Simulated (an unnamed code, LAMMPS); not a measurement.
## Site preference of B in place of Si in glassy 67SiO2-8Al2O3-4FeO-8MgO-4CaO-4Na2O-4TiO2 (mol %) (72 atoms)

At which site of glassy 67SiO2-8Al2O3-4FeO-8MgO-4CaO-4Na2O-4TiO2 (mol %) (72 atoms) does B in place of Si cost least, and what about the site decides it?

Method: Kohn-Sham DFT, PBE, PAW (set soft_2), plane waves, in the unnamed code.

### Step 1. The structure

The cell holds 72 atoms: 16 Si, 4 Al, 1 Fe, 2 Mg, 1 Ca, 2 Na, 1 Ti and 45 O. Cell: a = 9.773 Å, b = 9.773 Å, c = 9.773 Å, α = 90.0°, β = 90.0°, γ = 90.0°. 72 atoms (16 Si, 4 Al, 1 Fe, 2 Mg, 1 Ca, 2 Na, 1 Ti, 45 O) placed at random at 2.52 g/cm³, melted at 3000 K for 20 ps at fixed volume with the Buckingham and Coulomb pair potential of Guillot and Sator (Geochim. Cosmochim. Acta 71, 1249 (2007)) with the boron terms of Wang et al. (J. Non-Cryst. Solids 498, 294 (2018)). Quenched from 3000 K to 300 K at 20 K/ps and fixed volume, held 10 ps at zero pressure.

Limits known from the start: The quench rate of 20 K/ps is orders of magnitude faster than experiment, which tends to freeze in extra defects. The starting topology of bonds comes from the classical model, and needn't be the one that DFT or experiment would give. Without a Hubbard term or exact exchange, open shells on Fe are likely too delocalised. Sampling is at Γ alone, for a cell whose shortest periodic width is 10 Å.

### Step 2. Single point at the start

The forces at the start show how far the geometry lies from a minimum of this functional.

input.yaml reads:

```yaml
crystal:
  lattice:
    - [9.77345, 0.0, 0.0]
    - [0.0, 9.77345, 0.0]
    - [0.0, 0.0, 9.77345]
  atoms:
    - { symbol: Si, position: [0.12366, 0.33828, 0.26665] }
    - { symbol: Si, position: [0.81166, 0.62571, 0.54751] }
    - { symbol: Si, position: [0.50634, 0.98478, 0.70154] }
    - { symbol: Si, position: [0.80099, 0.98368, 0.39009] }
    - { symbol: Si, position: [0.01622, 0.64938, 0.29711] }
    - { symbol: Si, position: [0.60804, 0.50777, 0.13209] }
    - { symbol: Si, position: [0.89227, 0.71715, 0.00378] }
    - { symbol: Si, position: [0.52833, 0.4923, 0.44023] }
    - { symbol: Si, position: [0.71914, 0.05642, 0.97035] }
    - { symbol: Si, position: [0.57859, 0.17297, 0.44718] }
    - { symbol: Si, position: [0.9006, 0.05343, 0.68848] }
    - { symbol: Si, position: [0.32644, 0.40609, 0.04693] }
    - { symbol: Si, position: [0.65262, 0.7257, 0.79847] }
    - { symbol: Si, position: [0.24744, 0.84394, 0.17412] }
    - { symbol: Si, position: [0.82454, 0.35511, 0.73349] }
    - { symbol: Si, position: [0.38078, 0.57704, 0.68366] }
    - { symbol: Al, position: [0.19179, 0.68503, 0.90167] }
    - { symbol: Al, position: [0.10637, 0.0463, 0.34523] }
    - { symbol: Al, position: [0.87073, 0.32074, 0.05831] }
    - { symbol: Al, position: [0.59338, 0.83264, 0.20254] }
    - { symbol: Fe, position: [0.18763, 0.8794, 0.65369], spin: 4.0 }
    - { symbol: Mg, position: [0.99195, 0.05057, 0.10974] }
    - { symbol: Mg, position: [0.39815, 0.91262, 0.41407] }
    - { symbol: Ca, position: [0.40996, 0.10317, 0.10536] }
    - { symbol: Na, position: [0.08719, 0.45605, 0.76687] }
    - { symbol: Na, position: [0.17945, 0.21244, 0.66414] }
    - { symbol: Ti, position: [0.47929, 0.27831, 0.82012] }
    - { symbol: O, position: [0.92782, 0.67432, 0.43923] }
    - { symbol: O, position: [0.2361, 0.53092, 0.98513] }
    - { symbol: O, position: [0.52955, 0.48526, 0.27514] }
    - { symbol: O, position: [0.91697, 0.88355, 0.01876] }
    - { symbol: O, position: [0.36688, 0.41669, 0.72455] }
    - { symbol: O, position: [0.07625, 0.48961, 0.32132] }
    - { symbol: O, position: [0.24484, 0.66415, 0.73033] }
    - { symbol: O, position: [0.6813, 0.55227, 0.47018] }
    - { symbol: O, position: [0.02547, 0.28026, 0.14432] }
    - { symbol: O, position: [0.48837, 0.44684, 0.03365] }
    - { symbol: O, position: [0.86005, 0.97916, 0.54521] }
    - { symbol: O, position: [0.74692, 0.41808, 0.12728] }
    - { symbol: O, position: [0.19883, 0.94086, 0.44452] }
    - { symbol: O, position: [0.85645, 0.50049, 0.6538] }
    - { symbol: O, position: [0.57539, 0.87718, 0.81888] }
    - { symbol: O, position: [0.27268, 0.35712, 0.19834] }
    - { symbol: O, position: [0.88692, 0.37328, 0.88729] }
    - { symbol: O, position: [0.54362, 0.32985, 0.49179] }
    - { symbol: O, position: [0.05346, 0.01209, 0.72793] }
    - { symbol: O, position: [0.39885, 0.10895, 0.74052] }
    - { symbol: O, position: [0.79229, 0.04451, 0.81521] }
    - { symbol: O, position: [0.658, 0.33064, 0.74547] }
    - { symbol: O, position: [0.02361, 0.66929, 0.91102] }
    - { symbol: O, position: [0.64154, 0.95433, 0.08493] }
    - { symbol: O, position: [0.42031, 0.87081, 0.6152] }
    - { symbol: O, position: [0.59719, 0.07045, 0.58481] }
    - { symbol: O, position: [0.32723, 0.26882, 0.95587] }
    - { symbol: O, position: [0.45634, 0.10606, 0.35754] }
    - { symbol: O, position: [0.89934, 0.22161, 0.66339] }
    - { symbol: O, position: [0.58434, 0.15468, 0.93981] }
    - { symbol: O, position: [0.71969, 0.13374, 0.37414] }
    - { symbol: O, position: [0.11304, 0.2174, 0.38063] }
    - { symbol: O, position: [0.61831, 0.67165, 0.13589] }
    - { symbol: O, position: [0.40683, 0.57345, 0.51626] }
    - { symbol: O, position: [0.15269, 0.74003, 0.26194] }
    - { symbol: O, position: [0.76105, 0.67671, 0.91494] }
    - { symbol: O, position: [0.9181, 0.66503, 0.16072] }
    - { symbol: O, position: [0.94377, 0.9798, 0.30029] }
    - { symbol: O, position: [0.68661, 0.86895, 0.34971] }
    - { symbol: O, position: [0.18285, 0.99736, 0.18314] }
    - { symbol: O, position: [0.74522, 0.73333, 0.65739] }
    - { symbol: O, position: [0.52039, 0.6271, 0.76285] }
    - { symbol: O, position: [0.41287, 0.8536, 0.22594] }
    - { symbol: O, position: [0.25917, 0.80102, 0.01228] }
    - { symbol: O, position: [0.82553, 0.15036, 0.05735] }
magnetization:
  spin_polarized: true
kpoints:
  mp_grid: { grid: [1, 1, 1] }
hamiltonian:
  xc: pbe
scf:
  occupations: { method: gaussian, width: 0.025 }
  lower_state_search: "off"
output:
  forces: true
```

Launch:

```console
dft run input.yaml --threads 4 --pin off --max-ram 8192MiB --backend cpu --events-out ev --progress --plain --runs-dir out
```

Numbers of over 12 decimals in the logs are rounded to 6 here.

Log:

```text
[...]
Pseudopotentials: kind: paw
Pseudopotential: Si, paw, valence charge 4, recommended cutoff 420 eV (normal), Si.paw
Pseudopotential: Al, paw, valence charge 3, recommended cutoff 420 eV (normal), Al.paw
Pseudopotential: Fe, paw, valence charge 16, recommended cutoff 420 eV (normal), Fe.paw
Pseudopotential: Mg, paw, valence charge 10, recommended cutoff 420 eV (normal), Mg.paw
Pseudopotential: Ca, paw, valence charge 10, recommended cutoff 420 eV (normal), Ca.paw
Pseudopotential: Na, paw, valence charge 9, recommended cutoff 420 eV (normal), Na.paw
Pseudopotential: Ti, paw, valence charge 12, recommended cutoff 420 eV (normal), Ti.paw
Pseudopotential: O, paw, valence charge 6, recommended cutoff 420 eV (normal), O.paw
[... 5 lines on functional and potentials left out ...]
Crystal: 72 atoms, lattice volume = 933.563 Å³
Basis set: ecut = 420 eV, 18277 PW (Γ), exchange–correlation on 144×144×144 points (8 copies of the dense FFT grid, shifted against one another)
Bands: 285, of which v1, the nominal top of the filled ones, is band 211 counted from 1 (210 counted from 0)
Symmetry: 1 space group operations
Space group: P1 (ITA 1), of the structure as read, at distance tolerance 9.8e-5 Å
Magnetic group: BNS 1.1 (UNI 1), of the structure as read, at distance tolerance 9.8e-5 Å
k-points: 1
[... 17 lines on functional and potentials left out ...]
Initial density: superposition of atomic densities (chi_scale 0.1, normalization cell, long waves 25 % of neutral atoms (reshape's long-wave potential 1.25 eV rms, cloud 2.42 Å wide))
Starting moments: Σ|m| = 4 μB on 1 of 72 sites
Initial wavefunctions: pseudopotential atomic-orbital guess
[...]
SCF iter   1: F=—  HF=-53614.475775 eV  |F-HF|=—  |Δ(HF+E_count)|=         —  Δρ=1.29e-1 (↑5.98e-2 ↓1.29e-1)  dr2=4.42e2  dr2_m=1.93e1  M=0.004 μB ∫|m|=0.251 μB  β_m=0.30  ethr=3.10e-3  ⟨swp⟩=7.0  Hψ=2664  notcnv=0  defer=107
preconditioner: auto → Resta (q_TF=auto, 2.390 Å⁻¹)  ε∞=3.4  [insulator: Δε(μ)=0.029 eV  Ē_g=15.016 eV  σ=0.025 eV  W_gap=0.58  n_scr=202 (ndim 8)  ℏωp=23.3 eV  f_vac=0.044  D(μ)=65.22/eV (n_scr^D=738)  ε∞_Penn≈3.4]
spin=Collinear: Resta preconditioning applied to the charge; magnetization (m = ρ↑ − ρ↓) channel mixes plain (no charge-response kernel on spin).
SCF iter   2: F=—  HF=-53587.231692 eV  |F-HF|=—  |Δ(HF+E_count)|=    2.72e1  Δρ=1.46e-1 (↑1.46e-1 ↓6.63e-2)  dr2=6.60e2  dr2_m=1.97e1  M=0.040 μB ∫|m|=0.294 μB  β_m=0.30  ethr=3.10e-3  ⟨swp⟩=4.5  Hψ=1511  notcnv=0  defer=135
SCF iter   3: F=—  HF=-53561.974120 eV  |F-HF|=—  |Δ(HF+E_count)|=    2.53e1  Δρ=1.05e-1 (↑3.74e-2 ↓1.05e-1)  dr2=2.53e2  dr2_m=1.76e1  M=0.000 μB ∫|m|=0.429 μB  β_m=0.30  ethr=3.10e-3  ⟨swp⟩=3.0  Hψ=1097  notcnv=0  defer=135
Mixer restart at iter 3: flushing history
spin-set hold released at iteration 3 (the charge has settled, or the pull on large starting moments outlasts its swing): the magnetisation degrees of freedom join the quasi-Newton model from the next iteration; the mixer history was flushed
SCF iter   4: F=—  HF=-53595.078408 eV  |F-HF|=—  |Δ(HF+E_count)|=    3.31e1  Δρ=1.36e-1 (↑1.36e-1 ↓7.69e-2)  dr2=6.69e2  dr2_m=1.03e1  M=0.000 μB ∫|m|=0.194 μB  β_m=0.16  ethr=3.10e-3  ⟨swp⟩=3.5  Hψ=1289  notcnv=0  defer=140  recentre
SCF iter   5: F=—  HF=-53554.442696 eV  |F-HF|=—  |Δ(HF+E_count)|=    4.06e1  Δρ=2.69e-2 (↑2.58e-2 ↓2.69e-2)  dr2=2.66e1  dr2_m=8.95e-1  M=4.000 μB ∫|m|=4.020 μB  β_m=0.19  ethr=3.10e-3  ⟨swp⟩=3.0  Hψ=1091  notcnv=0  defer=140
[...]
SCF iter  29: F=—  HF=-53548.529447 eV  |F-HF|=—  |Δ(HF+E_count)|=   3.81e-8  Δρ=2.62e-6 (↑1.86e-6 ↓2.62e-6)  dr2=1.28e-7  dr2_m=6.34e-9  M=4.000 μB ∫|m|=4.096 μB  β_m=0.74  ethr=4.93e-11  ⟨swp⟩=2.0  Hψ=858  notcnv=0  defer=134
SCF iter  30: F=-53548.529447 eV  HF=-53548.529447 eV  |F-HF|=1.43e-8  |Δ(HF+E_count)|=   1.58e-8  Δρ=1.66e-6 (↑7.68e-7 ↓1.66e-6)  dr2=2.62e-8  dr2_m=4.52e-9  M=4.000 μB ∫|m|=4.096 μB  ethr=2.37e-11  ⟨swp⟩=3.5  Hψ=1421  notcnv=0
SCF 1 converged in 30 iterations: F = -53548.529447 eV  dr2 = 2.62e-8
[...]
SCF converged after 30 iterations
Magnetization: 4.0000 μB (213.0000 up, 209.0000 down)
Absolute magnetization: 4.0957 μB (∫|ρ↑−ρ↓|, with the PAW one-centre terms)
Spin contamination: 0.0174 ħ² per cell (⟨S²⟩ above its minimum at these occupations)
Per-site moments (μB) at R_I (Å): [(3.844453865144517e-6, 0.665244), (-8.694490943066728e-6, 0.669536), (0.000598141, 0.672736), (1.7208975454515175e-5, 0.669416), (1.190400777929794e-5, 0.675551), [...]
Free energy (F): -53548.529447 eV
Harris-Foulkes:  -53548.529447 eV  (|F-HF|=1.43e-8)
Internal energy: -53548.529447 eV  (E = F + TS)
E sigma→0 (E₀):  -53548.529447 eV
Fermi energy:    5.726265 eV
--- Per-component energies (eV) ---
[...]
Σ components = -53548.529447   (vs F -53548.529447, Δ=0.00e0)
--- Forces (eV/Å), atoms counted from 1 ---
  atom   1  Si    -1.47198497     0.68581444     0.05110675
  atom   2  Si    -2.51454341    -1.52929087     0.70896431
  atom   3  Si     0.03035548    -0.67744362    -1.73050529
  atom   4  Si    -1.18339272     1.04361630    -0.16032607
[...]
atom  72  O      0.03727253    -0.74671613     0.00218787
  max |Σ_I F_I| component: 1.17e-5 eV/Å
```

Elapsed: 37 s, on 4 threads of Arm Neoverse V1, shared host; peak memory 1.9 GiB; 2.4 min of CPU time.

In the SCF lines HF is the Harris–Foulkes energy and dr2 the Hartree energy of the density residual, in eV; the loop may stop once dr2 is under the threshold and the program's other checks hold. Hψ counts applications of the Hamiltonian.

The r.m.s. force at the start is 1.1 eV/Å.

### Step 3. Relaxation

The atoms are relaxed in the fixed cell, aiming at the force tolerance of the input.

input.yaml reads:

```yaml
crystal:
  lattice:
    - [9.77345, 0.0, 0.0]
    - [0.0, 9.77345, 0.0]
    - [0.0, 0.0, 9.77345]
  atoms:
    [... the 72 atom lines of step 2 ...]
magnetization:
  spin_polarized: true
kpoints:
  mp_grid: { grid: [1, 1, 1] }
hamiltonian:
  xc: pbe
scf:
  occupations: { method: gaussian, width: 0.025 }
  lower_state_search: "off"
output:
  forces: true
relax:
  f_tol: 0.05
  max_steps: 120
```

Log:

```text
[...]
Crystal: 72 atoms, lattice volume = 933.563 Å³
Basis set: ecut = 420 eV, 18277 PW (Γ), exchange–correlation on 144×144×144 points (8 copies of the dense FFT grid, shifted against one another)
Bands: 285, of which v1, the nominal top of the filled ones, is band 211 counted from 1 (210 counted from 0)
Symmetry: 1 space group operations
[...]
k-points: 1
[...]
Starting moments: Σ|m| = 4 μB on 1 of 72 sites
[...]
SCF iter   1: F=—  HF=-53614.475776 eV  |F-HF|=—  |Δ(HF+E_count)|=         —  Δρ=1.29e-1 (↑5.98e-2 ↓1.29e-1)  dr2=4.42e2  dr2_m=1.93e1  M=0.004 μB ∫|m|=0.251 μB  β_m=0.30  ethr=3.10e-3  ⟨swp⟩=7.0  Hψ=2664  notcnv=0  defer=107
[...]
SCF iter   5: F=—  HF=-53554.442688 eV  |F-HF|=—  |Δ(HF+E_count)|=    4.06e1  Δρ=2.69e-2 (↑2.58e-2 ↓2.69e-2)  dr2=2.66e1  dr2_m=8.95e-1  M=4.000 μB ∫|m|=4.020 μB  β_m=0.19  ethr=3.10e-3  ⟨swp⟩=3.0  Hψ=1091  notcnv=0  defer=140
[...]
SCF iter  21: F=—  HF=-53548.529295 eV  |F-HF|=—  |Δ(HF+E_count)|=   5.23e-4  Δρ=1.38e-4 (↑3.08e-5 ↓1.38e-4)  dr2=8.55e-5  dr2_m=3.97e-5  M=4.000 μB ∫|m|=4.095 μB  β_m=0.81  ethr=2.81e-8  ⟨swp⟩=3.0  Hψ=1392  notcnv=0  defer=134
SCF iter  22: F=-53548.529342 eV  HF=-53548.529335 eV  |F-HF|=6.95e-6  |Δ(HF+E_count)|=   4.01e-5  Δρ=8.05e-5 (↑1.94e-5 ↓8.05e-5)  dr2=2.67e-5  dr2_m=1.31e-5  M=4.000 μB ∫|m|=4.095 μB  ethr=1.48e-8  ⟨swp⟩=3.5  Hψ=1423  notcnv=0
SCF 1 converged in 22 iterations: F = -53548.529342 eV  dr2 = 2.67e-5
[...]
relax step   1: F+E_penalty+E_count = -53548.52934228 eV  Δ(F+E_penalty+E_count) = +0.000e0 eV  max|allowed force component| = 3.678e0 eV/Å  Δτ_max = 0.0000 Å  (22 SCF iters, dr2 threshold 6.25e-5 eV, accepted)
[... from here on, the SCF cycles and remarks between the steps are left out ...]
relax step   2: F+E_penalty+E_count = -53551.77043343 eV  Δ(F+E_penalty+E_count) = -3.241e0 eV  max|allowed force component| = 2.393e0 eV/Å  Δτ_max = 0.1952 Å  (8 SCF iters, dr2 threshold 1.00e-4 eV, accepted)
relax step   3: F+E_penalty+E_count = -53553.40831422 eV  Δ(F+E_penalty+E_count) = -1.638e0 eV  max|allowed force component| = 6.801e-1 eV/Å  Δτ_max = 0.1969 Å  (8 SCF iters, dr2 threshold 1.00e-4 eV, accepted)
relax step   4: F+E_penalty+E_count = -53553.69763940 eV  Δ(F+E_penalty+E_count) = -2.893e-1 eV  max|allowed force component| = 4.254e-1 eV/Å  Δτ_max = 0.0714 Å  (7 SCF iters, dr2 threshold 3.74e-5 eV, accepted)
relax step   5: F+E_penalty+E_count = -53553.85773329 eV  Δ(F+E_penalty+E_count) = -1.601e-1 eV  max|allowed force component| = 2.643e-1 eV/Å  Δτ_max = 0.1064 Å  (10 SCF iters, dr2 threshold 1.46e-5 eV, accepted)
relax step   6: F+E_penalty+E_count = -53553.92811693 eV  Δ(F+E_penalty+E_count) = -7.038e-2 eV  max|allowed force component| = 1.934e-1 eV/Å  Δτ_max = 0.0530 Å  (9 SCF iters, dr2 threshold 2.69e-5 eV, accepted)
relax step   7: F+E_penalty+E_count = -53553.99234397 eV  Δ(F+E_penalty+E_count) = -6.423e-2 eV  max|allowed force component| = 1.532e-1 eV/Å  Δτ_max = 0.1136 Å  (10 SCF iters, dr2 threshold 1.44e-5 eV, accepted)
relax step   8: F+E_penalty+E_count = -53554.01801828 eV  Δ(F+E_penalty+E_count) = -2.567e-2 eV  max|allowed force component| = 1.857e-1 eV/Å  Δτ_max = 0.0804 Å  (10 SCF iters, dr2 threshold 1.26e-5 eV, accepted)
relax step   9: F+E_penalty+E_count = -53554.03803558 eV  Δ(F+E_penalty+E_count) = -2.002e-2 eV  max|allowed force component| = 8.975e-2 eV/Å  Δτ_max = 0.0783 Å  (9 SCF iters, dr2 threshold 2.17e-5 eV, accepted)
relax step  10: F+E_penalty+E_count = -53554.04485661 eV  Δ(F+E_penalty+E_count) = -6.821e-3 eV  max|allowed force component| = 1.201e-1 eV/Å  Δτ_max = 0.0626 Å  (14 SCF iters, accepted)
relax step  11: F+E_penalty+E_count = -53554.05000263 eV  Δ(F+E_penalty+E_count) = -5.146e-3 eV  max|allowed force component| = 1.390e-1 eV/Å  Δτ_max = 0.0211 Å  (6 SCF iters, dr2 threshold 3.37e-6 eV, accepted)
relax step  12: F+E_penalty+E_count = -53554.05384692 eV  Δ(F+E_penalty+E_count) = -3.844e-3 eV  max|allowed force component| = 6.235e-2 eV/Å  Δτ_max = 0.0162 Å  (6 SCF iters, dr2 threshold 1.93e-5 eV, accepted)
relax step  13: F+E_penalty+E_count = -53554.05598241 eV  Δ(F+E_penalty+E_count) = -2.135e-3 eV  max|allowed force component| = 3.718e-2 eV/Å  Δτ_max = 0.0097 Å  (10 SCF iters, accepted)
SCF converged after 10 iterations
Magnetization: 4.0000 μB (213.0000 up, 209.0000 down)
Absolute magnetization: 4.1159 μB (∫|ρ↑−ρ↓|, with the PAW one-centre terms)
[...]
Per-site moments (μB) at R_I (Å): [(8.029917262108492e-5, 0.665838), (-6.182846028391139e-6, 0.665759), (0.00146909, 0.666527), (4.1161225062127586e-5, 0.671737), (6.249450069163271e-6, 0.667928), [...]
Free energy (F): -53554.055982 eV
[...]
Internal energy: -53554.055982 eV  (E = F + TS)
E sigma→0 (E₀):  -53554.055982 eV
Fermi energy:    6.178711 eV
[...]
Σ components = -53554.055982   (vs F -53554.055982, Δ=0.00e0)
--- Forces (eV/Å), atoms counted from 1 ---
  atom   1  Si     0.00076282     0.01147265     0.00335487
  atom   2  Si    -0.01240857     0.02945584    -0.02508083
  atom   3  Si    -0.01152010    -0.00860098     0.00994988
  atom   4  Si    -0.00355315    -0.00442238    -0.00882839
[...]
atom  72  O      0.01316277    -0.00095202     0.02229070
  max |Σ_I F_I| component: 1.16e-4 eV/Å
--- Relaxed structure (13 steps of the walk, 13 accepted, 0 SCFs on fresh bases) ---
  F+E_penalty+E_count = -53554.05598241 eV   max|allowed force component| = 3.718e-2 eV/Å
  atoms:
    - { symbol: Si, position: [0.121511, 0.339774, 0.254594] }
    - { symbol: Si, position: [0.815443, 0.599075, 0.539724] }
    - { symbol: Si, position: [0.493718, 0.968803, 0.684051] }
    - { symbol: Si, position: [0.800729, 1.004576, 0.398936] }
[...]
- { symbol: O, position: [0.813330, 0.148966, 0.068007] }
```

Wall time 3.3 min (4 threads); peak memory 1.9 GiB.

The relaxation converged after 13 steps, 5.53 eV below its start, with a largest force component of 0.037 eV/Å.

(Continued in part 2 of 3.)

[Logs are printed without paths, hosts, clocks, repeated set-up lines and the standing remarks that a program may print on its own settings, such as how far it seeks lower states.]

[Hosts, paths, dates, database ids (printed as entryN), source tags and the programs' standing remarks are cut or masked in the printed files.]
